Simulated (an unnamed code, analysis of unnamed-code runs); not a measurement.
# Charge state +1 of V_Cl in AlClO (Pmmn)

Aim: the structure, spin and electronic states of V_Cl in AlClO (Pmmn) with charge +1. The model is a cell of 48 host atoms with 1 Cl taken out.

Main program and level: unnamed code; plane-wave PAW DFT, PBEsol; relaxation and single points of a defect supercell at fixed charge in a uniform background.

## 1. Set-up

The cell holds 47 atoms: 16 Al, 15 Cl and 16 O. Its edges and angles: a = 9.610 Å, b = 9.610 Å, c = 8.287 Å, α = 90.0°, β = 90.0°, γ = 81.6°. It derives from AlClO (space group Pmmn). Nearest the centre at fractional (0.500, 0.500, 0.698): Al14 at 2.30 Å, Al25 at 2.30 Å, O46 at 2.89 Å, Cl18 at 3.14 Å, Cl30 at 3.14 Å, O33 at 3.20 Å, O44 at 3.20 Å, O22 at 3.20 Å. The cell carries charge +1.

As a file:

```xyz
47
Lattice="6.2777 7.2757 0.0000 -6.2777 7.2757 0.0000 0.0000 0.0000 8.2875" Properties=species:S:1:pos:R:3 pbc="T T T"
Al   -1.5694    3.6379    7.4646
Al    1.5694    3.6379    7.4646
Al    0.0000    1.8189    0.8229
Al    0.0000    5.4568    0.8229
Cl    0.0000    0.0000    5.7877
Cl    0.0000    3.6379    5.7877
Cl   -1.5694    1.8189    2.4998
Cl    1.5694    1.8189    2.4998
O    -1.5694    1.8189    7.8999
O     1.5694    1.8189    7.8999
O     0.0000    0.0000    0.3876
O     0.0000    3.6379    0.3876
Al   -4.7083    7.2757    7.4646
Al   -1.5694    7.2757    7.4646
Al   -3.1389    5.4568    0.8229
Al   -3.1389    9.0947    0.8229
Cl   -3.1389    3.6379    5.7877
Cl   -3.1389    7.2757    5.7877
Cl   -4.7083    5.4568    2.4998
Cl   -1.5694    5.4568    2.4998
O    -4.7083    5.4568    7.8999
O    -1.5694    5.4568    7.8999
O    -3.1389    3.6379    0.3876
O    -3.1389    7.2757    0.3876
Al    1.5694    7.2757    7.4646
Al    4.7083    7.2757    7.4646
Al    3.1389    5.4568    0.8229
Al    3.1389    9.0947    0.8229
Cl    3.1389    3.6379    5.7877
Cl    3.1389    7.2757    5.7877
Cl    1.5694    5.4568    2.4998
Cl    4.7083    5.4568    2.4998
O     1.5694    5.4568    7.8999
O     4.7083    5.4568    7.8999
O     3.1389    3.6379    0.3876
O     3.1389    7.2757    0.3876
Al   -1.5694   10.9136    7.4646
Al    1.5694   10.9136    7.4646
Al    0.0000    9.0947    0.8229
Al    0.0000   12.7325    0.8229
Cl    0.0000   10.9136    5.7877
Cl   -1.5694    9.0947    2.4998
Cl    1.5694    9.0947    2.4998
O    -1.5694    9.0947    7.8999
O     1.5694    9.0947    7.8999
O     0.0000    7.2757    0.3876
O     0.0000   10.9136    0.3876
```

The host's dielectric constants go in as inputs: (3.43, 2.94, 3.12) for the electrons alone, (9.45, 5.08, 4.65) with the ions, computed on the host (DFPT, PBEsol, on the LDA cell), and a cell off the functional's own equilibrium shifts the ionic part.

The cell's shortest repeat is 8.3 Å.

## 2. Relaxation, PBEsol

Random displacements of about 0.08 Å break the site symmetry at the start, so that the relaxation can reach a distorted minimum if there is one. Forces are taken at the zone centre alone. The cell holds 1 electron fewer than the neutral one, with a uniform background that keeps it neutral on the whole.

Input file qp1.relax_smeared/input.yaml:

```yaml
crystal:
  lattice:
    - [3.13885122, 3.63786706, 0.0]
    - [-3.13885122, 3.63786706, 0.0]
    - [0.0, 0.0, 8.28747699]
  atoms:
    - { symbol: Al, position: [0.25, 0.75, 0.90070797] }
    - { symbol: Al, position: [0.75, 0.25, 0.90070797] }
    - { symbol: Al, position: [0.25, 0.25, 0.09929203] }
    - { symbol: Al, position: [0.75, 0.75, 0.09929203] }
    - { symbol: Cl, position: [0.0, 0.0, 0.69836152] }
    - { symbol: Cl, position: [0.5, 0.5, 0.69836152] }
    - { symbol: Cl, position: [0.0, 0.5, 0.30163848] }
    - { symbol: Cl, position: [0.5, 0.0, 0.30163848] }
    - { symbol: O, position: [0.0, 0.5, 0.95323127] }
    - { symbol: O, position: [0.5, 0.0, 0.95323127] }
    - { symbol: O, position: [0.0, 0.0, 0.04676873] }
    - { symbol: O, position: [0.5, 0.5, 0.04676873] }
  supercell: [2, 2, 1]
  defects: [{ vacancy: 40 }]
total_charge: 1
basis:
  ecutwfc: 420
  xc_grid: 2
hamiltonian:
  xc: pbesol
kpoints:
  mp_grid: { grid: [1, 1, 1] }
scf:
  occupations: { method: fermi_dirac, width: 0.01 }
  max_iter: 80
output:
  forces: true
  charged_corrections: { epsilon: [3.43, 2.94, 3.12], static_epsilon: [9.45, 5.08, 4.65] }
relax:
  f_tol: 0.01
  max_steps: 80
  random_displacement: { amplitude: 0.08, seed: 7 }
checkpoint:
  write: "../qp1.relax_smeared.run"
  compress: false
  write_wavefunctions: true
  write_every: 100000
```

Launch:

```bash
> dft run input.yaml --threads 4 --pin off --max-ram 7536MiB --backend cpu --events-out ev --progress --plain --runs-dir out
```

Numbers of over 12 decimals in the logs are rounded to 6 here.

Log:

```text
[... repeated set-up lines and file paths are left out, and long positions are rounded to six places ...]
Engine: dft, x86_64-unknown-linux-gnu
Pseudopotentials: kind: paw
Pseudopotential: Al, paw, valence charge 3, recommended cutoff 420 eV (normal), Al.paw
Pseudopotential: Cl, paw, valence charge 7, recommended cutoff 420 eV (normal), Cl.paw
Pseudopotential: O, paw, valence charge 6, recommended cutoff 420 eV (normal), O.paw
Functional definition: PBEsol
  exchange = pbesol_x
  correlation = pbesol_c
Crystal: 47 atoms, lattice volume = 757.059 Å³
Basis set: ecut = 420 eV, 14763 PW (Γ), exchange–correlation on 144×144×120 points (8 copies of the dense FFT grid, shifted against one another)
Bands: 171, of which v1, the nominal top of the filled ones, is band 124 counted from 1 (123 counted from 0)
Symmetry: 1 space group operations
k-points: 1
Non-local potential: Al, projectors of the file, l = 0: 2, l = 1: 2, l = 2: 1
Non-local potential: Cl, projectors of the file, l = 0: 2, l = 1: 2, l = 2: 2
Non-local potential: O, projectors of the file, l = 0: 2, l = 1: 2, l = 2: 1
PAW form: soft (Blöchl's): semilocal exchange-correlation on the pseudo side does not see the compensation charge
PAW frozen core: Al, regenerated for the run's functional, and the local potential with it (the file was generated under x = pbe(κ = 0.804, μ = 0.219515), c = pbe(β = 0.066725))
PAW frozen core: Cl, regenerated for the run's functional, and the local potential with it (the file was generated under x = pbe(κ = 0.804, μ = 0.219515), c = pbe(β = 0.066725))
PAW frozen core: O, regenerated for the run's functional, and the local potential with it (the file was generated under x = pbe(κ = 0.804, μ = 0.219515), c = pbe(β = 0.066725))
PAW one-centre angular grid: Al, 110 points (default); XC on 64 Gauss nodes
PAW one-centre angular grid: Cl, 110 points (default); XC on 64 Gauss nodes
PAW one-centre angular grid: O, 110 points (default); XC on 64 Gauss nodes
Initial density: superposition of atomic densities (neutral atoms scaled as one to the charged cell's electrons: chi_scale 0, normalization atom), corrected by the library's trained network
Initial wavefunctions: pseudopotential atomic-orbital guess
Functional: x = pbesol(κ = 0.804, μ = 0.123457), c = pbesol(β = 0.046)
SCF iter   1: F=—  HF=-33353.011597 eV  |F-HF|=—  |Δ(HF+E_count)|=         —  Δρ=6.17e-3  dr2=1.29e0  ethr=1.77e-3  ⟨swp⟩=9.0  Hψ=976  notcnv=0  defer=15
preconditioner: auto → Resta (q_TF=auto, 2.265 Å⁻¹)  ε∞=3.2  [insulator: Δε(μ)=3.246 eV  Ē_g=14.433 eV  σ=0.010 eV  W_gap=1.00  n_scr=148 (ndim 8)  ℏωp=21.3 eV  f_vac=0.128  D(μ)=0.00/eV (n_scr^D=0)  ε∞_Penn≈3.2]
SCF iter   2: F=—  HF=-33352.690061 eV  |F-HF|=—  |Δ(HF+E_count)|=   3.22e-1  Δρ=3.14e-3  dr2=3.20e-1  ethr=5.21e-4  ⟨swp⟩=3.0  Hψ=204  notcnv=0  defer=41
SCF iter   3: F=—  HF=-33352.613241 eV  |F-HF|=—  |Δ(HF+E_count)|=   7.68e-2  Δρ=1.62e-3  dr2=3.27e-2  ethr=1.29e-4  ⟨swp⟩=4.0  Hψ=236  notcnv=0  defer=41
SCF iter   4: F=—  HF=-33352.616380 eV  |F-HF|=—  |Δ(HF+E_count)|=   3.14e-3  Δρ=1.46e-3  dr2=1.53e-2  ethr=1.32e-5  ⟨swp⟩=4.0  Hψ=267  notcnv=0  defer=41
SCF iter   5: F=—  HF=-33352.616526 eV  |F-HF|=—  |Δ(HF+E_count)|=   1.46e-4  Δρ=3.76e-4  dr2=1.32e-3  ethr=6.18e-6  ⟨swp⟩=3.0  Hψ=266  notcnv=0  defer=41
SCF iter   6: F=—  HF=-33352.618997 eV  |F-HF|=—  |Δ(HF+E_count)|=   2.47e-3  Δρ=1.60e-4  dr2=2.42e-4  ethr=5.32e-7  ⟨swp⟩=3.0  Hψ=302  notcnv=0  defer=41
SCF iter   7: F=—  HF=-33352.619410 eV  |F-HF|=—  |Δ(HF+E_count)|=   4.12e-4  Δρ=1.00e-4  dr2=7.48e-5  ethr=9.76e-8  ⟨swp⟩=3.0  Hψ=261  notcnv=0  defer=41
SCF iter   8: F=—  HF=-33352.619469 eV  |F-HF|=—  |Δ(HF+E_count)|=   5.95e-5  Δρ=2.40e-5  dr2=5.36e-6  ethr=3.02e-8  ⟨swp⟩=2.0  Hψ=256  notcnv=0  defer=41
SCF iter   9: F=-33352.619480 eV  HF=-33352.619480 eV  |F-HF|=3.96e-7  |Δ(HF+E_count)|=   1.07e-5  Δρ=1.06e-5  dr2=8.64e-7  ethr=1.01e-9  ⟨swp⟩=5.0  Hψ=600  notcnv=0
SCF 1 converged in 9 iterations: F = -33352.619480 eV  dr2 = 8.64e-7
  greatest PAW one-centre occupation: 0.908 electrons in one spin orbital (limit 2), on the Cl atom at site 19 (counted from 0), in its partial waves of l = 0
relax step   1: F+E_penalty+E_count = -33352.61948041 eV  Δ(F+E_penalty+E_count) = +0.000e0 eV  max|allowed force component| = 2.948e0 eV/Å  Δτ_max = 0.0000 Å  (9 SCF iters, dr2 threshold 2.50e-6 eV, accepted)
[... the SCF cycles and remarks between the steps are left out from here to the last step ...]
relax step   2: F+E_penalty+E_count = -33354.53114995 eV  Δ(F+E_penalty+E_count) = -1.912e0 eV  max|allowed force component| = 1.486e0 eV/Å  Δτ_max = 0.1658 Å  (7 SCF iters, dr2 threshold 1.00e-4 eV, accepted)
relax step   3: F+E_penalty+E_count = -33355.29789963 eV  Δ(F+E_penalty+E_count) = -7.667e-1 eV  max|allowed force component| = 7.046e-1 eV/Å  Δτ_max = 0.1580 Å  (7 SCF iters, dr2 threshold 1.00e-4 eV, accepted)
relax step   4: F+E_penalty+E_count = -33355.39047416 eV  Δ(F+E_penalty+E_count) = -9.257e-2 eV  max|allowed force component| = 1.505e-1 eV/Å  Δτ_max = 0.0633 Å  (5 SCF iters, dr2 threshold 1.00e-4 eV, accepted)
relax step   5: F+E_penalty+E_count = -33355.39455370 eV  Δ(F+E_penalty+E_count) = -4.080e-3 eV  max|allowed force component| = 3.617e-2 eV/Å  Δτ_max = 0.0121 Å  (5 SCF iters, dr2 threshold 1.42e-6 eV, accepted)
SCF iter   1: F=—  HF=-33355.394046 eV  |F-HF|=—  |Δ(HF+E_count)|=         —  Δρ=1.59e-4  dr2=2.19e-4  ethr=9.87e-7  ⟨swp⟩=5.0  Hψ=411  notcnv=0  defer=41
SCF iter   2: F=—  HF=-33355.394007 eV  |F-HF|=—  |Δ(HF+E_count)|=   3.85e-5  Δρ=7.94e-5  dr2=4.71e-5  ethr=8.83e-8  ⟨swp⟩=2.0  Hψ=227  notcnv=0  defer=41
SCF iter   3: F=—  HF=-33355.394811 eV  |F-HF|=—  |Δ(HF+E_count)|=   8.03e-4  Δρ=2.58e-5  dr2=4.35e-6  ethr=1.90e-8  ⟨swp⟩=2.0  Hψ=247  notcnv=0  defer=41
SCF iter   4: F=—  HF=-33355.394810 eV  |F-HF|=—  |Δ(HF+E_count)|=   7.90e-7  Δρ=1.00e-5  dr2=6.51e-7  ethr=1.75e-9  ⟨swp⟩=2.0  Hψ=249  notcnv=0  defer=41
SCF iter   5: F=-33355.394810 eV  HF=-33355.394810 eV  |F-HF|=1.09e-8  |Δ(HF+E_count)|=   7.47e-8  Δρ=2.39e-6  dr2=6.65e-8  ethr=4.03e-11  ⟨swp⟩=5.0  Hψ=615  notcnv=0
SCF 6 converged in 5 iterations: F = -33355.394810 eV  dr2 = 6.65e-8
relax step   6: F+E_penalty+E_count = -33355.39480986 eV  Δ(F+E_penalty+E_count) = -2.562e-4 eV  max|allowed force component| = 2.741e-3 eV/Å  Δτ_max = 0.0048 Å  (5 SCF iters, accepted)
NSCF: frozen V_eff on 1 k-points
the band table was solved once a step of the walk had ended and its energy, with any forces and stress, was formed, with the checks that follow a solve (960 applications of the Hamiltonian). They found nothing against the state; [...]
SCF converged after 5 iterations
Free energy (F): -33355.394810 eV
Harris-Foulkes:  -33355.394810 eV  (|F-HF|=1.09e-8)
Internal energy: -33355.394810 eV  (E = F + TS)
E sigma→0 (E₀):  -33355.394810 eV
Fermi energy:    5.231183 eV
--- Per-component energies (eV) ---
  E_band       = -754.816292
  E_kinetic    = 5677.335967
  E_local      = -16380.981627  (includes V_loc(G=0)·N_el)
  E_nonlocal   = 1349.881999
  E_hartree    = 6503.922010
  E_xc         = -3407.614172
  E_vxc        = -3813.405383  (∫ρ·V_xc dr)
  E_paw        = -19345.849541  (= ΣΔE_a)
  E_vpaw       = -595.528369  (= ΣTr[D̂ρ^β])
  E_aug_tail   = 0.041244  (compensation charges beyond the density's cutoff)
  E_ewald      = -7754.178002
  E_core_change = 2.047313  (= ΣΔE_core)
  E_smearing   = -0.000000  (= −TS)
  E_closure    = -0.000000  (closes the sum)
  E_deformation_potential = 11.718415  (in the stress; not in F)
  Σ components = -33355.394810   (vs F -33355.394810, Δ=0.00e0)
--- Forces (eV/Å), atoms counted from 1 ---
  atom   1  Al     0.00037972     0.00101266     0.00055429
  atom   2  Al    -0.00020709     0.00055630     0.00048337
  [... 3 atoms left out ...]
  atom   6  Cl    -0.00023950     0.00056789     0.00220867
  [... 7 atoms left out ...]
  atom  14  Al     0.00047595     0.00041582     0.00272504
  [... 3 atoms left out ...]
  atom  18  Cl    -0.00075629    -0.00016746    -0.00184033
  [... 3 atoms left out ...]
  atom  22  O     -0.00011617     0.00185448    -0.00126214
  [... 2 atoms left out ...]
  atom  25  Al    -0.00066581     0.00027477     0.00257734
  [... 4 atoms left out ...]
  atom  30  Cl     0.00022782    -0.00018972    -0.00137468
  [... 2 atoms left out ...]
  atom  33  O      0.00038773     0.00274062    -0.00184858
  [... 10 atoms left out ...]
  atom  44  O     -0.00011217    -0.00192576    -0.00102201
  atom  45  O      0.00067851    -0.00225013    -0.00144552
  atom  46  O     -0.00054216    -0.00003749     0.00132584
  [... 1 atom left out ...]
  max |Σ_I F_I| component: 1.08e-4 eV/Å
--- Charged-cell corrections in eV (Makov–Payne, q = +1.000 e, ε = [9.450, 5.080, 4.650]) ---
  F (periodic)     = -33355.394810  (uncorrected; the corrections below are reported, never added to it)
  E_corr1          = +0.371845  (monopole, q²α_M/2ε̄L, of the cell on which ε is isotropic)
  F Makov-Payne    = -33355.022965  (F + E_corr1; no measured alignment; for a localised charge, not one spread in a band: unchecked)
  no potential alignment in this run, which stands beside a crystal: run the host's input off dft write-host-input, and read the two finished runs by dft place-levels (neither reads a slab, a wire or a sheet, whose cell leaves a vacuum)
--- Band table (eV) ---
  k-point 0: bands = ["-16.2835", "-15.6243", "-15.6122", "-15.4256", [... 163 left out ...] "12.9675", "13.0214", "13.0496", "13.1952"]
--- Relaxed structure (6 steps of the walk, 6 accepted, 0 SCFs on fresh bases) ---
  F+E_penalty+E_count = -33355.39480986 eV   max|allowed force component| = 2.741e-3 eV/Å
  atoms:
    - { symbol: Al, position: [0.123996, 0.374421, 0.896885] }
    - { symbol: Al, position: [0.375275, 0.123142, 0.896885] }
    [... 3 atoms left out ...]
    - { symbol: Cl, position: [0.254760, 0.253895, 0.695263] }
    [... 7 atoms left out ...]
    - { symbol: Al, position: [0.363844, 0.634467, 0.919040] }
    [... 3 atoms left out ...]
    - { symbol: Cl, position: [0.264004, 0.734318, 0.698001] }
    [... 3 atoms left out ...]
    - { symbol: O, position: [0.248528, 0.500519, 0.952326] }
    [... 2 atoms left out ...]
    - { symbol: Al, position: [0.635323, 0.362991, 0.919042] }
    [... 4 atoms left out ...]
    - { symbol: Cl, position: [0.735182, 0.263144, 0.697999] }
    [... 2 atoms left out ...]
    - { symbol: O, position: [0.501371, 0.247671, 0.952331] }
    [... 10 atoms left out ...]
    - { symbol: O, position: [0.497791, 0.749788, 0.952337] }
    - { symbol: O, position: [0.750640, 0.496943, 0.952343] }
    - { symbol: O, position: [0.499587, 0.498726, 0.021710] }
    [... 1 atom left out ...]
```

The job ended after 10 s (4 threads of Intel Xeon 6975P-C (Granite Rapids), shared host; peak memory 0.87 GiB).

Relaxation path:

```
step  energy less that of the first step (eV)  largest force component (eV/Å)
   1                                   0.0000                          2.9481
   2                                  -1.9117                          1.4860
   3                                  -2.6784                          0.7046
   4                                  -2.7710                          0.1505
   5                                  -2.7751                          0.0362
   6                                  -2.7753                          0.0027
```

The atoms that moved most (Å, from the sites as typed, ahead of the random displacement, the mean shift of all atoms taken out):

```
atom      dx      dy      dz  length
Al25   0.135   0.000   0.158   0.208
Al14  -0.135   0.000   0.158   0.208
 O46   0.000   0.000  -0.202   0.202
Cl18   0.181   0.000   0.003   0.181
Cl30  -0.181   0.000   0.003   0.181
Cl41   0.000  -0.076  -0.020   0.078
 Cl6   0.000   0.075  -0.020   0.078
 O36   0.050   0.000   0.056   0.075
```

The largest force component ends at 0.0027 eV/Å, within the tolerance of 0.01 eV/Å. The energy fell by 2.78 eV, counted from the randomly displaced start.

The atoms nearest to the centre after the run:

```
atom  distance (Å)
Al14         2.496
Al25         2.504
 O46         2.680
Cl18         2.953
Cl30         2.963
 O44         3.190
 O45         3.196
 O22         3.204
 O33         3.209
```

(Part 1 of 2 ends here.)

[Logs are printed without paths, hosts, clocks, repeated set-up lines and the standing remarks that a program may print on its own settings, such as how far it seeks lower states.]

[Hosts, paths, dates, database ids (printed as entryN), source tags and the programs' standing remarks are cut or masked in the printed files.]

[A defect's name tells the site on which it was built; relaxed atoms can leave that site.]

[For some hosts the program warned that the k-mesh of the response run may be too coarse for force constants and the static dielectric constant; such warnings are not shown here.]
